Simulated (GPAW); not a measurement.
Planning a run of GPAW 26.7.0 on MgI2 (P-3m1). The input:

```python
import json
import numpy as np
from gpaw.mpi import world
from gpaw import GPAW

calc = GPAW('gs.gpw').fixed_density(kpts={'size': (6, 6, 4), 'gamma': True},
    nbands=129,
    convergence={'bands': 111},
    txt='nscf.txt')
calc.write('full.gpw', mode='all')
res = {}
kpts = calc.get_ibz_k_points()
res['kpts'] = kpts
res['eigenvalues'] = [calc.get_eigenvalues(kpt=k) for k in range(len(kpts))]
res['n_electrons'] = calc.get_number_of_electrons()

if world.rank == 0:
    with open('result.json', 'w') as f:
        json.dump(res, f, default=lambda x: x.tolist())
```

The database entry behind the starting cell has ideal inner coordinates that were not refined, so it need not match the best structure at ambient conditions.

```sh
mpirun -n 4 gpaw python run.py
```

The stored states that it reads are on a 6×6×4 mesh. The structure is trigonal, space group P-3m1 (No. 164). Conventional cell: a = 4.140 Å, b = 4.140 Å, c = 6.880 Å, α = 90.00°, β = 90.00°, γ = 120.00°. Nearest to Mg lie 6 I at 2.94 Å. Nearest to I lie 3 Mg at 2.94 Å. Farther neighbours and most contacts between anions are not listed.

Question: How long will it take on 4 MPI ranks of Intel Xeon 6975P-C (Granite Rapids), shared host, and how much memory?

It took 26 s; on shared hardware allow 13 s to 53 s. Peak host memory was 0.87 GiB.

[Paths, hosts, dates, memory and timing lines, banners, echoed tables and standing remarks are left out of the program output.]

[Logs are printed without paths, hosts, clocks, repeated set-up lines and the standing remarks that a program may print on its own settings, such as how far it seeks lower states.]

[Runs of the session that timed out or met a known fault of the program may be left out.]

[Hosts, paths, dates, database ids (printed as entryN), source tags and the programs' standing remarks are cut or masked in the printed files.]
